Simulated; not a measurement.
## Magnetic state of Nickel from several starts

Wanted: the moments of Nickel and the energy of each order that was tried.

Calculated with an electronic-structure code; PBE; plane-wave spin-polarised DFT, collinear, PAW, self-consistent single point; PAW set soft_1.

This is a report of a sequence of runs, with most program output left out.

### Step 1. Starting point

The structure is cubic, space group Fm-3m (No. 225). Conventional cell: a = 3.524 Å, b = 3.524 Å, c = 3.524 Å, α = 90.00°, β = 90.00°, γ = 90.00°. Nearest to Ni lie 12 Ni at 2.49 Å.

### Step 2. Order 1, typed as ferro +

The density is converged from the given moments; the state reached depends on that start.

All moments start parallel, the simplest order.

input.yaml

```yaml
crystal:
  lattice:
    - [0.0, 1.761935, 1.761935]
    - [1.761935, 0.0, 1.761935]
    - [1.761935, 1.761935, 0.0]
  atoms:
    - { symbol: Ni, position: [0.0, 0.0, 0.0], spin: 1.0 }
magnetization:
  spin_polarized: true
kpoints:
  mp_grid: { grid: [16, 16, 16] }
hamiltonian:
  xc: pbe
  pseudopotentials: { kind: paw, paw: { folder: soft_1 } }
scf:
  occupations: { method: fermi_dirac, width: 0.05 }
  lower_state_search: "off"
checkpoint:
  write: ground.run
  compress: false
  write_wavefunctions: false
  write_every: 100000
```

Run with:

```sh
> dft run input.yaml --threads 4 --pin off --max-ram 8192MiB --backend cpu --events-out ev --progress --plain --runs-dir out
```

Wall time 2.6 s (4 threads of Intel Xeon Platinum 8488C (Sapphire Rapids), shared host); peak memory 0.29 GiB; 5.2 s of CPU time.

Site moment by atom:

```
atom  site moment (μB)
 Ni1             0.645
```

The run ends ferromagnetic, with moments up to 0.645 μB.

### Step 3. Run 2 (antiferro q=(0,1/2,1/2) +−)

Wavevectors q are in fractions of the reciprocal vectors of the first cell as typed.

Now an order with opposed moments, at the same cutoff and smearing.

This order needs a doubled cell of 2 atoms.

input.yaml, the sections that differ from step 2:

```yaml
crystal:
  lattice:
    - [0.0, 1.761935, 1.761935]
    - [3.52387, 0.0, 3.52387]
    - [3.52387, 1.761935, 1.761935]
  atoms:
    - { symbol: Ni, position: [0.0, 0.0, 0.0], spin: 1.0 }
    - { symbol: Ni, position: [0.0, 0.5, 0.0], spin: -1.0 }
kpoints:
  mp_grid: { grid: [16, 8, 16] }
# magnetization, hamiltonian, scf, checkpoint: as in step 2
```

Wall time 2.9 s (4 threads); peak memory 0.39 GiB; 10 s of CPU time.

Site moment by atom:

```
atom  site moment (μB)
 Ni1             0.115
 Ni2            -0.115
```

The run ends non-magnetic by the rule used here (no moment over 0.15 μB; the largest is 0.115), 54.6 meV an atom above the first run in free energy.

### Step 4. Order 3, typed as antiferro q=(0,0,1/2) +−

This order needs a doubled cell of 2 atoms.

This run holds the same structure in another cell (b 4.984 → 2.492 Å, c 4.316 → 4.984 Å, α 30.0 → 60.0°, β 54.7 → 60.0°).

input.yaml, the sections that differ from step 3:

```yaml
crystal:
  lattice:
    - [0.0, 1.761935, 1.761935]
    - [1.761935, 0.0, 1.761935]
    - [3.52387, 3.52387, 0.0]
  atoms:
    - { symbol: Ni, position: [0.0, 0.0, 0.0], spin: 1.0 }
    - { symbol: Ni, position: [0.0, 0.0, 0.5], spin: -1.0 }
kpoints:
  mp_grid: { grid: [16, 16, 8] }
# magnetization, hamiltonian, scf, checkpoint: as in step 3
```

The job ended after 2.8 s (4 threads; peak memory 0.42 GiB; 9.5 s of CPU time).

Site moment by atom:

```
atom  site moment (μB)
 Ni1             0.276
 Ni2            -0.276
```

The run ends antiferromagnetic, with moments up to 0.276 μB, 52.7 meV an atom above the first run in free energy.

### Step 5. Ranking

Lowest of the starts tried; no proof of the ground state; «order kept» is no where a typed moment turned over or fell under 0.15 μB. Ranking, by row:

```
               typed order        final state  order kept  energy over the lowest (meV an atom)  energy (meV a magnetic atom)  largest moment (μB)  net moment (μB a cell)  atoms
                   ferro +      ferromagnetic         yes                                     0                             0                0.645                   0.606      1
  antiferro q=(0,0,1/2) +-  antiferromagnetic         yes                                 52.68                         52.68                0.276                       0      2
antiferro q=(0,1/2,1/2) +-       non-magnetic          no                                 54.62                         54.62                0.115                       0      2
```

### Step 6. Outcome

```yaml
lowest_state_found: ferromagnetic (typed ferro +)
largest_site_moment_in_that_state: 0.645 μB
net_moment_a_cell_in_that_state: 0.61 μB
next_state: antiferromagnetic, 52.7 meV a magnetic atom higher
```

What this shows: Of the runs that finished, the ferromagnetic state from the start «ferro +» lies lowest, with moments up to 0.645 μB, 53 meV a magnetic atom below the next, an antiferromagnetic state. 1 of 3 starts lost or turned typed moments, so their energies belong to the state reached, not the one typed.

**Limits.** Only free energies at a smearing of 0.05 eV are compared; with states at the Fermi level the differences shift at zero width. Only the starts of this study were tried, which is no proof of the ground state: further patterns and wavevectors are not in the ranking. The cell is a database entry; whether it is the phase that this substance takes at low temperature was not checked, so the results belong to this structure alone. The program's own search for lower states was off in the run that this rests on.

[Logs and program files are shortened in this print: banners, set-up blocks, solver, clock and traceback lines can be left out without a mark of their own.]

[Logs are printed without paths, hosts, clocks, repeated set-up lines and the standing remarks that a program may print on its own settings, such as how far it seeks lower states.]

[Hosts, paths, dates, database ids (printed as entryN), source tags and the programs' standing remarks are cut or masked in the printed files.]

[Where a cell is said to come from a database of computed structures, the database is the Materials Project.]
